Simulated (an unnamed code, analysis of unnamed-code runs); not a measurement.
# The vacancy V_Al in AlP (F-43m) at charge −1

One charge state (−1) of a vacancy in AlP (F-43m), run in a cell of 64 host atoms with 1 Al taken out.

Main program and level: unnamed code; plane-wave PAW DFT, PBE; relaxation and single points of a defect supercell at fixed charge in a uniform background.

## (1) The starting structure

The cell holds 63 atoms: 31 Al and 32 P. Cell: a = 11.014 Å, b = 11.014 Å, c = 11.014 Å, α = 90.0°, β = 90.0°, γ = 90.0°. It derives from AlP (space group F-43m). Nearest the centre at fractional (0.500, 0.500, 0.500): P8 at 2.38 Å, P31 at 2.38 Å, P53 at 2.38 Å, P46 at 2.38 Å, Al27 at 3.89 Å, Al28 at 3.89 Å, Al19 at 3.89 Å, Al12 at 3.89 Å. The cell carries charge −1.

As a file:

```xyz
63
Lattice="11.0145 0.0000 0.0000 0.0000 0.0000 -11.0145 0.0000 11.0145 0.0000" Properties=species:S:1:pos:R:3 pbc="T T T"
Al    0.0000    0.0000    0.0000
Al    0.0000    2.7536   -2.7536
Al    2.7536    2.7536    0.0000
Al    2.7536    0.0000   -2.7536
P     1.3768    4.1304   -1.3768
P     1.3768    1.3768   -4.1304
P     4.1304    1.3768   -1.3768
P     4.1304    4.1304   -4.1304
Al    0.0000    5.5072    0.0000
Al    0.0000    8.2608   -2.7536
Al    2.7536    8.2608    0.0000
Al    2.7536    5.5072   -2.7536
P     1.3768    9.6376   -1.3768
P     1.3768    6.8840   -4.1304
P     4.1304    6.8840   -1.3768
P     4.1304    9.6376   -4.1304
Al    0.0000    0.0000   -5.5072
Al    0.0000    2.7536   -8.2608
Al    2.7536    2.7536   -5.5072
Al    2.7536    0.0000   -8.2608
P     1.3768    4.1304   -6.8840
P     1.3768    1.3768   -9.6376
P     4.1304    1.3768   -6.8840
P     4.1304    4.1304   -9.6376
Al    0.0000    5.5072   -5.5072
Al    0.0000    8.2608   -8.2608
Al    2.7536    8.2608   -5.5072
Al    2.7536    5.5072   -8.2608
P     1.3768    9.6376   -6.8840
P     1.3768    6.8840   -9.6376
P     4.1304    6.8840   -6.8840
P     4.1304    9.6376   -9.6376
Al    5.5072    0.0000    0.0000
Al    5.5072    2.7536   -2.7536
Al    8.2608    2.7536    0.0000
Al    8.2608    0.0000   -2.7536
P     6.8840    4.1304   -1.3768
P     6.8840    1.3768   -4.1304
P     9.6376    1.3768   -1.3768
P     9.6376    4.1304   -4.1304
Al    5.5072    5.5072    0.0000
Al    5.5072    8.2608   -2.7536
Al    8.2608    8.2608    0.0000
Al    8.2608    5.5072   -2.7536
P     6.8840    9.6376   -1.3768
P     6.8840    6.8840   -4.1304
P     9.6376    6.8840   -1.3768
P     9.6376    9.6376   -4.1304
Al    5.5072    0.0000   -5.5072
Al    5.5072    2.7536   -8.2608
Al    8.2608    2.7536   -5.5072
Al    8.2608    0.0000   -8.2608
P     6.8840    4.1304   -6.8840
P     6.8840    1.3768   -9.6376
P     9.6376    1.3768   -6.8840
P     9.6376    4.1304   -9.6376
Al    5.5072    8.2608   -8.2608
Al    8.2608    8.2608   -5.5072
Al    8.2608    5.5072   -8.2608
P     6.8840    9.6376   -6.8840
P     6.8840    6.8840   -9.6376
P     9.6376    6.8840   -6.8840
P     9.6376    9.6376   -9.6376
```

Known beforehand: the electronic dielectric constant, 8.12, and the static one, 10.38, from a response run on this crystal (DFPT, PBE) at that run's own cell.

The cell's shortest repeat is 11.0 Å.

The total moment is held at 2 μB.

## (2) Geometry, PBE

Each atom starts 0.05 Å or so off its site in a random direction: a symmetric start keeps its symmetry, and would miss off-centre moves and Jahn–Teller distortions. Forces are taken at the zone centre alone. The cell holds 1 electron more than the neutral one, with a uniform background that keeps it neutral on the whole. The moment is locked at 2 μB to get this spin state; other moments, where tried, are runs of their own.

File qm1_M2.relax_smeared/input.yaml:

```yaml
crystal:
  lattice:
    - [5.50722538, 0.0, 0.0]
    - [0.0, 0.0, -5.50722538]
    - [0.0, 5.50722538, 0.0]
  atoms:
    - { symbol: Al, position: [0.0, 0.0, 0.0] }
    - { symbol: Al, position: [0.0, 0.5, 0.5] }
    - { symbol: Al, position: [0.5, 0.0, 0.5] }
    - { symbol: Al, position: [0.5, 0.5, 0.0] }
    - { symbol: P, position: [0.25, 0.25, 0.75] }
    - { symbol: P, position: [0.25, 0.75, 0.25] }
    - { symbol: P, position: [0.75, 0.25, 0.25] }
    - { symbol: P, position: [0.75, 0.75, 0.75] }
  supercell: [2, 2, 2]
  defects: [{ vacancy: 56 }]
total_charge: -1
basis:
  ecutwfc: 420
  xc_grid: 2
hamiltonian:
  xc: pbe
kpoints:
  mp_grid: { grid: [1, 1, 1] }
magnetization:
  spin_polarized: true
  initial_magnetization: 2
  spin_locking: { lock_magnetization: hard }
scf:
  occupations: { method: fermi_dirac, width: 0.01 }
  max_iter: 100
output:
  forces: true
  charged_corrections: { epsilon: 8.12, static_epsilon: 10.38 }
relax:
  f_tol: 0.01
  max_steps: 80
  random_displacement: { amplitude: 0.05, seed: 2785 }
checkpoint:
  write: "../qm1_M2.relax_smeared.run"
  compress: false
  write_wavefunctions: true
  write_every: 100000
```

Run with:

```console
$ dft run input.yaml --threads 4 --pin off --max-ram 7536MiB --backend cpu --events-out ev --progress --plain --runs-dir out
```

Numbers of over 12 decimals in the logs are rounded to 6 here.

Output:

```text
[... repeated set-up lines and file paths are left out, and long positions are rounded to six places ...]
Engine: dft, aarch64-unknown-linux-gnu
Pseudopotentials: kind: paw
Pseudopotential: Al, paw, valence charge 3, recommended cutoff 420 eV (normal), Al.paw
Pseudopotential: P, paw, valence charge 5, recommended cutoff 420 eV (normal), P.paw
Functional definition: PBE
  parameter kappa = 0.804
  parameter beta = 0.066725
  exchange = pbe_x(kappa = kappa, mu = beta*pi^2/3)
  correlation = pbe_c(beta = beta)
Crystal: 63 atoms, lattice volume = 1336.253 Å³
Basis set: ecut = 420 eV, 26001 PW (Γ), exchange–correlation on 150×150×150 points (8 copies of the dense FFT grid, shifted against one another)
Bands: 191, of which v1, the nominal top of the filled ones, is band 127 counted from 1 (126 counted from 0)
Symmetry: 1 space group operations
k-points: 1
Non-local potential: Al, projectors of the file, l = 0: 2, l = 1: 2, l = 2: 1
Non-local potential: P, projectors of the file, l = 0: 2, l = 1: 2, l = 2: 2
PAW form: soft (Blöchl's): semilocal exchange-correlation on the pseudo side does not see the compensation charge
PAW one-centre angular grid: Al, 110 points (default); XC on 64 Gauss nodes
PAW one-centre angular grid: P, 110 points (default); XC on 64 Gauss nodes
Initial density: superposition of atomic densities (chi_scale 0.1, normalization cell)
Starting moments: Σ|m| = 2 μB on 63 of 63 sites
Initial wavefunctions: pseudopotential atomic-orbital guess
Functional: x = pbe(κ = 0.804, μ = 0.219515), c = pbe(β = 0.066725)
SCF iter   1: F=—  HF=-40881.158474 eV  |F-HF|=—  |Δ(HF+E_count)|=         —  Δρ=2.34e-2 (↑2.34e-2 ↓2.32e-2)  dr2=4.04e1  dr2_m=1.23e-1  M=2.000 μB ∫|m|=2.003 μB  β_m=0.30  ethr=3.10e-3  ⟨swp⟩=9.0  Hψ=2120  notcnv=0  defer=75
preconditioner: auto → Resta (q_TF=auto, 2.069 Å⁻¹)  ε∞=4.5  [insulator: Δε(μ)=0.025 eV  Ē_g=8.675 eV  σ=0.010 eV  W_gap=0.55  n_scr=202 (ndim 8)  ℏωp=16.2 eV  f_vac=0.000  D(μ)=35.09/eV (n_scr^D=250)  ε∞_Penn≈4.5]
spin=Collinear: Resta preconditioning applied to the charge; magnetization (m = ρ↑ − ρ↓) channel mixes plain (no charge-response kernel on spin).
SCF iter   2: F=—  HF=-40874.946589 eV  |F-HF|=—  |Δ(HF+E_count)|=    6.21e0  Δρ=1.66e-2 (↑1.66e-2 ↓1.65e-2)  dr2=1.89e1  dr2_m=6.32e-2  M=2.000 μB ∫|m|=2.010 μB  β_m=0.62  ethr=3.10e-3  ⟨swp⟩=2.0  Hψ=594  notcnv=0  defer=114
SCF iter   3: F=—  HF=-40870.541041 eV  |F-HF|=—  |Δ(HF+E_count)|=    4.41e0  Δρ=6.16e-3 (↑3.36e-3 ↓6.16e-3)  dr2=1.68e0  dr2_m=8.10e-2  M=2.000 μB ∫|m|=2.158 μB  β_m=0.64  ethr=3.10e-3  ⟨swp⟩=3.0  Hψ=548  notcnv=0  defer=114
SCF iter   4: F=—  HF=-40870.509423 eV  |F-HF|=—  |Δ(HF+E_count)|=   3.16e-2  Δρ=1.90e-3 (↑1.68e-3 ↓1.90e-3)  dr2=2.32e-1  dr2_m=2.85e-3  M=2.000 μB ∫|m|=2.131 μB  β_m=0.77  ethr=6.61e-4  ⟨swp⟩=2.0  Hψ=646  notcnv=0  defer=114
SCF iter   5: F=—  HF=-40870.619133 eV  |F-HF|=—  |Δ(HF+E_count)|=   1.10e-1  Δρ=3.51e-3 (↑5.34e-4 ↓3.51e-3)  dr2=7.69e-1  dr2_m=3.36e-2  M=2.000 μB ∫|m|=2.177 μB  β_m=0.57  ethr=9.12e-5  ⟨swp⟩=3.0  Hψ=490  notcnv=0  defer=114  recentre
SCF iter   6: F=—  HF=-40870.575097 eV  |F-HF|=—  |Δ(HF+E_count)|=   4.40e-2  Δρ=1.07e-3 (↑4.19e-4 ↓1.07e-3)  dr2=6.89e-2  dr2_m=3.08e-3  M=2.000 μB ∫|m|=2.157 μB  β_m=0.61  ethr=9.12e-5  ⟨swp⟩=2.5  Hψ=475  notcnv=0  defer=114
SCF iter   7: F=—  HF=-40870.586362 eV  |F-HF|=—  |Δ(HF+E_count)|=   1.13e-2  Δρ=5.65e-4 (↑2.00e-4 ↓5.65e-4)  dr2=1.79e-2  dr2_m=8.74e-4  M=2.000 μB ∫|m|=2.157 μB  β_m=0.61  ethr=2.71e-5  ⟨swp⟩=2.5  Hψ=377  notcnv=0  defer=114
SCF iter   8: F=—  HF=-40870.588629 eV  |F-HF|=—  |Δ(HF+E_count)|=   2.27e-3  Δρ=4.32e-4 (↑9.35e-5 ↓4.32e-4)  dr2=9.12e-3  dr2_m=5.41e-4  M=2.000 μB ∫|m|=2.158 μB  β_m=0.64  ethr=7.06e-6  ⟨swp⟩=2.5  Hψ=390  notcnv=0  defer=114
SCF iter   9: F=—  HF=-40870.588892 eV  |F-HF|=—  |Δ(HF+E_count)|=   2.63e-4  Δρ=1.08e-4 (↑3.69e-5 ↓1.08e-4)  dr2=5.22e-4  dr2_m=3.21e-5  M=2.000 μB ∫|m|=2.159 μB  β_m=0.74  ethr=3.59e-6  ⟨swp⟩=1.5  Hψ=269  notcnv=0  defer=114
SCF iter  10: F=—  HF=-40870.588362 eV  |F-HF|=—  |Δ(HF+E_count)|=   5.29e-4  Δρ=3.20e-5 (↑1.15e-5 ↓3.20e-5)  dr2=5.96e-5  dr2_m=2.79e-6  M=2.000 μB ∫|m|=2.160 μB  β_m=0.85  ethr=2.06e-7  ⟨swp⟩=2.5  Hψ=473  notcnv=0  defer=114
SCF iter  11: F=—  HF=-40870.588373 eV  |F-HF|=—  |Δ(HF+E_count)|=   1.03e-5  Δρ=3.42e-5 (↑4.15e-6 ↓3.42e-5)  dr2=6.42e-5  dr2_m=3.60e-6  M=2.000 μB ∫|m|=2.160 μB  β_m=0.80  ethr=2.35e-8  ⟨swp⟩=2.0  Hψ=442  notcnv=0  defer=114
SCF iter  12: F=—  HF=-40870.588373 eV  |F-HF|=—  |Δ(HF+E_count)|=   3.09e-7  Δρ=2.61e-5 (↑2.35e-6 ↓2.61e-5)  dr2=3.65e-5  dr2_m=1.96e-6  M=2.000 μB ∫|m|=2.160 μB  β_m=0.74  ethr=2.35e-8  ⟨swp⟩=1.5  Hψ=269  notcnv=0  defer=114
SCF iter  13: F=—  HF=-40870.588372 eV  |F-HF|=—  |Δ(HF+E_count)|=   5.52e-7  Δρ=1.47e-5 (↑9.65e-7 ↓1.47e-5)  dr2=1.22e-5  dr2_m=6.34e-7  M=2.000 μB ∫|m|=2.160 μB  β_m=0.51  ethr=1.44e-8  ⟨swp⟩=1.5  Hψ=297  notcnv=0  defer=114
SCF iter  14: F=—  HF=-40870.588372 eV  |F-HF|=—  |Δ(HF+E_count)|=   2.49e-7  Δρ=3.29e-6 (↑6.03e-7 ↓3.29e-6)  dr2=5.53e-7  dr2_m=3.44e-8  M=2.000 μB ∫|m|=2.160 μB  β_m=0.76  ethr=9.84e-10  ⟨swp⟩=3.0  Hψ=871  notcnv=0
SCF iter  15: F=-40870.588372 eV  HF=-40870.588372 eV  |F-HF|=6.90e-8  |Δ(HF+E_count)|=   1.83e-8  Δρ=1.29e-6 (↑1.82e-7 ↓1.29e-6)  dr2=9.26e-8  dr2_m=5.07e-9  M=2.000 μB ∫|m|=2.160 μB  ethr=2.18e-10  ⟨swp⟩=2.5  Hψ=667  notcnv=0
SCF 1 converged in 15 iterations: F = -40870.588372 eV  dr2 = 9.26e-8
  greatest PAW one-centre occupation: 0.800 electrons in one spin orbital (limit 2), on the P atom at site 7 (counted from 0), in its partial waves of l = 0
relax step   1: F+E_penalty+E_count = -40870.58837219 eV  Δ(F+E_penalty+E_count) = +0.000e0 eV  max|allowed force component| = 1.059e0 eV/Å  Δτ_max = 0.0000 Å  (15 SCF iters, dr2 threshold 2.50e-6 eV, accepted)
[... the SCF cycles and remarks between the steps are left out from here to the last step ...]
relax step   2: F+E_penalty+E_count = -40871.53817130 eV  Δ(F+E_penalty+E_count) = -9.498e-1 eV  max|allowed force component| = 3.222e-1 eV/Å  Δτ_max = 0.1022 Å  (11 SCF iters, dr2 threshold 7.01e-5 eV, accepted)
relax step   3: F+E_penalty+E_count = -40871.63951072 eV  Δ(F+E_penalty+E_count) = -1.013e-1 eV  max|allowed force component| = 3.602e-2 eV/Å  Δτ_max = 0.0495 Å  (9 SCF iters, dr2 threshold 6.49e-6 eV, accepted)
relax step   4: F+E_penalty+E_count = -40871.64182291 eV  Δ(F+E_penalty+E_count) = -2.312e-3 eV  max|allowed force component| = 8.566e-3 eV/Å  Δτ_max = 0.0122 Å  (9 SCF iters, accepted)
[...]
SCF iter   2: F=—  HF=-40871.643473 eV  |F-HF|=—  |Δ(HF+E_count)|=   1.54e-3  Δρ=1.53e-4 (↑1.44e-4 ↓1.53e-4)  dr2=1.33e-3  dr2_m=6.43e-5  M=2.000 μB ∫|m|=2.167 μB  β_m=0.30  ethr=1.02e-5  ⟨swp⟩=2.0  Hψ=454  notcnv=0  defer=114
SCF iter   3: F=—  HF=-40871.643451 eV  |F-HF|=—  |Δ(HF+E_count)|=   2.22e-5  Δρ=1.87e-4 (↑1.06e-4 ↓1.87e-4)  dr2=9.95e-4  dr2_m=1.40e-4  M=2.000 μB ∫|m|=2.168 μB  β_m=0.51  ethr=5.22e-7  ⟨swp⟩=2.0  Hψ=412  notcnv=0  defer=114
SCF iter   4: F=—  HF=-40871.643656 eV  |F-HF|=—  |Δ(HF+E_count)|=   2.05e-4  Δρ=2.13e-4 (↑3.39e-5 ↓2.13e-4)  dr2=2.60e-3  dr2_m=1.35e-4  M=2.000 μB ∫|m|=2.169 μB  β_m=0.30  ethr=3.92e-7  ⟨swp⟩=2.5  Hψ=483  notcnv=0  defer=114  recentre
SCF iter   5: F=—  HF=-40871.643561 eV  |F-HF|=—  |Δ(HF+E_count)|=   9.45e-5  Δρ=3.54e-5 (↑3.54e-5 ↓3.34e-5)  dr2=4.87e-5  dr2_m=5.69e-6  M=2.000 μB ∫|m|=2.168 μB  β_m=0.48  ethr=3.92e-7  ⟨swp⟩=2.0  Hψ=305  notcnv=0  defer=114
SCF iter   6: F=—  HF=-40871.642964 eV  |F-HF|=—  |Δ(HF+E_count)|=   5.98e-4  Δρ=6.00e-5 (↑7.71e-6 ↓6.00e-5)  dr2=1.72e-4  dr2_m=1.24e-5  M=2.000 μB ∫|m|=2.169 μB  β_m=0.48  ethr=1.92e-8  ⟨swp⟩=3.0  Hψ=536  notcnv=0  defer=114
SCF iter   7: F=—  HF=-40871.642957 eV  |F-HF|=—  |Δ(HF+E_count)|=   6.46e-6  Δρ=8.17e-6 (↑7.60e-6 ↓8.17e-6)  dr2=3.09e-6  dr2_m=3.07e-7  M=2.000 μB ∫|m|=2.169 μB  β_m=0.59  ethr=1.92e-8  ⟨swp⟩=2.5  Hψ=479  notcnv=0  defer=114
SCF iter   8: F=—  HF=-40871.642958 eV  |F-HF|=—  |Δ(HF+E_count)|=   1.18e-6  Δρ=7.52e-6 (↑2.23e-6 ↓7.52e-6)  dr2=3.25e-6  dr2_m=1.71e-7  M=2.000 μB ∫|m|=2.169 μB  β_m=0.59  ethr=1.22e-9  ⟨swp⟩=3.0  Hψ=511  notcnv=0  defer=114
iter 9 did not close the SCF: its close was put off for a magnetic moment that had not settled (scf_convergence_deferred on its scf_iter line)
SCF iter   9: F=-40871.642958 eV  HF=-40871.642958 eV  |F-HF|=5.02e-8  |Δ(HF+E_count)|=   9.54e-8  Δρ=1.06e-6 (↑5.73e-7 ↓1.06e-6)  dr2=9.11e-8  dr2_m=2.62e-9  M=2.000 μB ∫|m|=2.169 μB  β_m=0.72  ethr=3.94e-11  ⟨swp⟩=3.5  Hψ=1242  notcnv=0
iter 10 did not close the SCF: its close was put off for a magnetic moment that had not settled (scf_convergence_deferred on its scf_iter line)
SCF iter  10: F=-40871.642958 eV  HF=-40871.642958 eV  |F-HF|=7.11e-9  |Δ(HF+E_count)|=   6.81e-9  Δρ=5.72e-7 (↑1.75e-7 ↓5.72e-7)  dr2=1.38e-8  dr2_m=1.17e-9  M=2.000 μB ∫|m|=2.169 μB  β_m=0.86  ethr=3.59e-11  ⟨swp⟩=2.0  Hψ=1072  notcnv=0
SCF iter  11: F=-40871.642958 eV  HF=-40871.642958 eV  |F-HF|=2.52e-9  |Δ(HF+E_count)|=   1.89e-9  Δρ=2.71e-7 (↑4.79e-8 ↓2.71e-7)  dr2=3.68e-9  dr2_m=2.24e-10  M=2.000 μB ∫|m|=2.169 μB  ethr=5.44e-12  ⟨swp⟩=1.5  Hψ=866  notcnv=0
SCF 13 converged in 11 iterations: F = -40871.642958 eV  dr2 = 3.68e-9
relax step  13: F+E_penalty+E_count = -40871.64295823 eV  Δ(F+E_penalty+E_count) = -2.859e-4 eV  max|allowed force component| = 9.141e-3 eV/Å  Δτ_max = 0.0218 Å  (11 SCF iters, accepted)
NSCF: frozen V_eff on 1 k-points
the band table was solved once a step of the walk had ended and its energy, with any forces and stress, was formed, with the checks that follow a solve (2332 applications of the Hamiltonian). They found nothing against the state; [...]
SCF converged after 11 iterations
Stability checked in part: among states of this total moment the steps that led to this state did not find it unstable. No probe was made; neither looks for a lower state of another moment (fixed_total_moment; see scf.lower_state_search)
Magnetization: 2.0000 μB (128.0000 up, 126.0000 down)
Absolute magnetization: 2.1731 μB (∫|ρ↑−ρ↓|, with the PAW one-centre terms)
Spin contamination: 0.0072 ħ² per cell (⟨S²⟩ above its minimum at these occupations)
Per-site moments (μB) at R_I (Å): [(0.000207464, 0.983279), (-0.000357355, 0.981638), (-0.0005926, 0.980177), [... 60 left out ...]
Free energy (F): -40871.642958 eV
Harris-Foulkes:  -40871.642958 eV  (|F-HF|=2.52e-9)
Internal energy: -40871.637905 eV  (E = F + TS)
E sigma→0 (E₀):  -40871.640432 eV
Entropy (-TS):   -0.005053 eV (-0.080 meV/atom)
Fermi energy:    5.296002 (↑ 5.694384, ↓ 5.296002) eV
--- Per-component energies (eV) ---
  E_band       = 84.879468
  E_kinetic    = 2973.064602
  E_local      = -2763.511591  (includes V_loc(G=0)·N_el)
  E_nonlocal   = 1411.944485
  E_hartree    = 836.008613
  E_xc         = -3207.712173
  E_vxc        = -2850.425690  (∫ρ·V_xc dr)
  E_paw        = -32711.761855  (= ΣΔE_a)
  E_vpaw       = -358.209601  (= ΣTr[D̂ρ^β])
  E_aug_tail   = 0.000031  (compensation charges beyond the density's cutoff)
  E_ewald      = -7409.670015
  E_smearing   = -0.005053  (= −TS)
  E_closure    = 0.000000  (closes the sum)
  E_deformation_potential = -11.614346  (in the stress; not in F)
  Σ components = -40871.642958   (vs F -40871.642958, Δ=0.00e0)
--- Forces (eV/Å), atoms counted from 1 ---
  atom   1  Al    -0.00044970    -0.00013821    -0.00164807
  atom   2  Al    -0.00010236    -0.00244802     0.00033803
  [... 5 atoms left out ...]
  atom   8  P     -0.00914124    -0.00801310     0.00126799
  [... 3 atoms left out ...]
  atom  12  Al     0.00143646    -0.00323185    -0.00567857
  [... 6 atoms left out ...]
  atom  19  Al     0.00229354     0.00042018     0.00770204
  [... 7 atoms left out ...]
  atom  27  Al     0.00092806    -0.00043902     0.00498893
  atom  28  Al     0.00046149    -0.00195493    -0.00141475
  [... 2 atoms left out ...]
  atom  31  P     -0.00071140     0.00123511    -0.00029267
  [... 12 atoms left out ...]
  atom  44  Al    -0.00220788     0.00048173    -0.00378662
  [... 1 atom left out ...]
  atom  46  P      0.00544462     0.00081843    -0.00223342
  [... 3 atoms left out ...]
  atom  50  Al    -0.00554747     0.00162457     0.00363811
  [... 2 atoms left out ...]
  atom  53  P     -0.00036696     0.00241032    -0.00159184
  [... 10 atoms left out ...]
  max |Σ_I F_I| component: 8.37e-6 eV/Å
--- Charged-cell corrections in eV (Makov–Payne, q = -1.000 e, ε = 10.380) ---
  F (periodic)     = -40871.642958  (uncorrected; the corrections below are reported, never added to it)
  E_corr1          = +0.178676  (monopole, q²α_M/2εL)
  F Makov-Payne    = -40871.464282  (F + E_corr1; no measured alignment; for a localised charge, not one spread in a band: unchecked)
  no potential alignment in this run, which stands beside a crystal: run the host's input off dft write-host-input, and read the two finished runs by dft place-levels (neither reads a slab, a wire or a sheet, whose cell leaves a vacuum)
--- Band table (eV) ---
  k-point 0 ↑: bands = ["-6.6869", "-5.8642", "-5.8620", "-5.8588", [... 183 left out ...] "10.6512", "10.6540", "10.6553", "10.6599"]
  k-point 0 ↓: bands = ["-6.6632", "-5.8473", "-5.8429", "-5.8208", [... 183 left out ...] "10.6605", "10.6655", "10.6676", "10.6689"]
--- Relaxed structure (13 steps of the walk, 11 accepted, 0 SCFs on fresh bases) ---
  F+E_penalty+E_count = -40871.64295823 eV   max|allowed force component| = 9.141e-3 eV/Å
  atoms:
    - { symbol: Al, position: [0.000379, -0.000668, -0.000133] }
    - { symbol: Al, position: [-0.000252, 0.250698, 0.250781] }
    [... 5 atoms left out ...]
    - { symbol: P, position: [0.371767, 0.370117, 0.371218] }
    [... 3 atoms left out ...]
    - { symbol: Al, position: [0.251643, 0.249456, 0.501456] }
    [... 6 atoms left out ...]
    - { symbol: Al, position: [0.251424, 0.500725, 0.251070] }
    [... 7 atoms left out ...]
    - { symbol: Al, position: [0.254240, 0.500654, 0.746390] }
    - { symbol: Al, position: [0.251225, 0.749436, 0.501536] }
    [... 2 atoms left out ...]
    - { symbol: P, position: [0.375005, 0.626436, 0.622449] }
    [... 12 atoms left out ...]
    - { symbol: Al, position: [0.746544, 0.252359, 0.506134] }
    [... 1 atom left out ...]
    - { symbol: P, position: [0.617796, 0.378455, 0.617001] }
    [... 3 atoms left out ...]
    - { symbol: Al, position: [0.501301, 0.749632, 0.250619] }
    [... 2 atoms left out ...]
    - { symbol: P, position: [0.624065, 0.627102, 0.373571] }
    [... 10 atoms left out ...]
```

Wall time 2.4 min (4 threads of Arm Neoverse V2, shared host); peak memory 1.7 GiB.

Step by step:

```tsv
step	energy less that of the first step (eV)	largest force component (eV/Å)
1	0.0000	1.0592
2	-0.9498	0.3222
3	-1.0511	0.0360
4	-1.0535	0.0086
5	-1.0536	0.0048
6	-1.0536	0.0045
7	-1.0537	0.0061
8	-1.0539	0.0090
9	-1.0536	0.0207
10	-1.0541	0.0091
11	-1.0412	0.1524
12	-1.0543	0.0055
13	-1.0546	0.0091
```

Relaxation steps 9, 11 were tried and not accepted.

The atoms that moved most (Å, from the sites as typed, ahead of the random displacement, the mean shift of all atoms taken out):

```tsv
atom	dx	dy	dz	length
P46	-0.080	-0.083	-0.044	0.124
Al58	-0.063	-0.062	0.066	0.111
Al42	0.070	-0.042	-0.034	0.089
Al44	-0.039	0.072	-0.032	0.088
P8	-0.037	-0.037	0.048	0.071
Al27	0.046	-0.035	-0.013	0.059
Al51	-0.029	0.042	-0.006	0.051
Al57	-0.010	-0.026	0.025	0.037
```

The largest force component ends at 0.0091 eV/Å, within the tolerance of 0.01 eV/Å. The energy fell by 1.05 eV, counted from the randomly displaced start.

Neighbours of the ideal centre at the end:

```tsv
atom	distance (Å)
P46	2.266
P31	2.378
P53	2.401
P8	2.460
Al58	3.803
Al27	3.833
Al42	3.842
Al51	3.848
Al44	3.850
Al57	3.851
Al59	3.858
Al19	3.875
Al28	3.880
Al12	3.886
Al50	3.887
Al34	3.889
```

(Part 1 of 2 ends here.)

[Logs are printed without paths, hosts, clocks, repeated set-up lines and the standing remarks that a program may print on its own settings, such as how far it seeks lower states.]

[Hosts, paths, dates, database ids (printed as entryN), source tags and the programs' standing remarks are cut or masked in the printed files.]

[A defect's name tells the site on which it was built; relaxed atoms can leave that site.]

[For some hosts the program warned that the k-mesh of the response run may be too coarse for force constants and the static dielectric constant; such warnings are not shown here.]
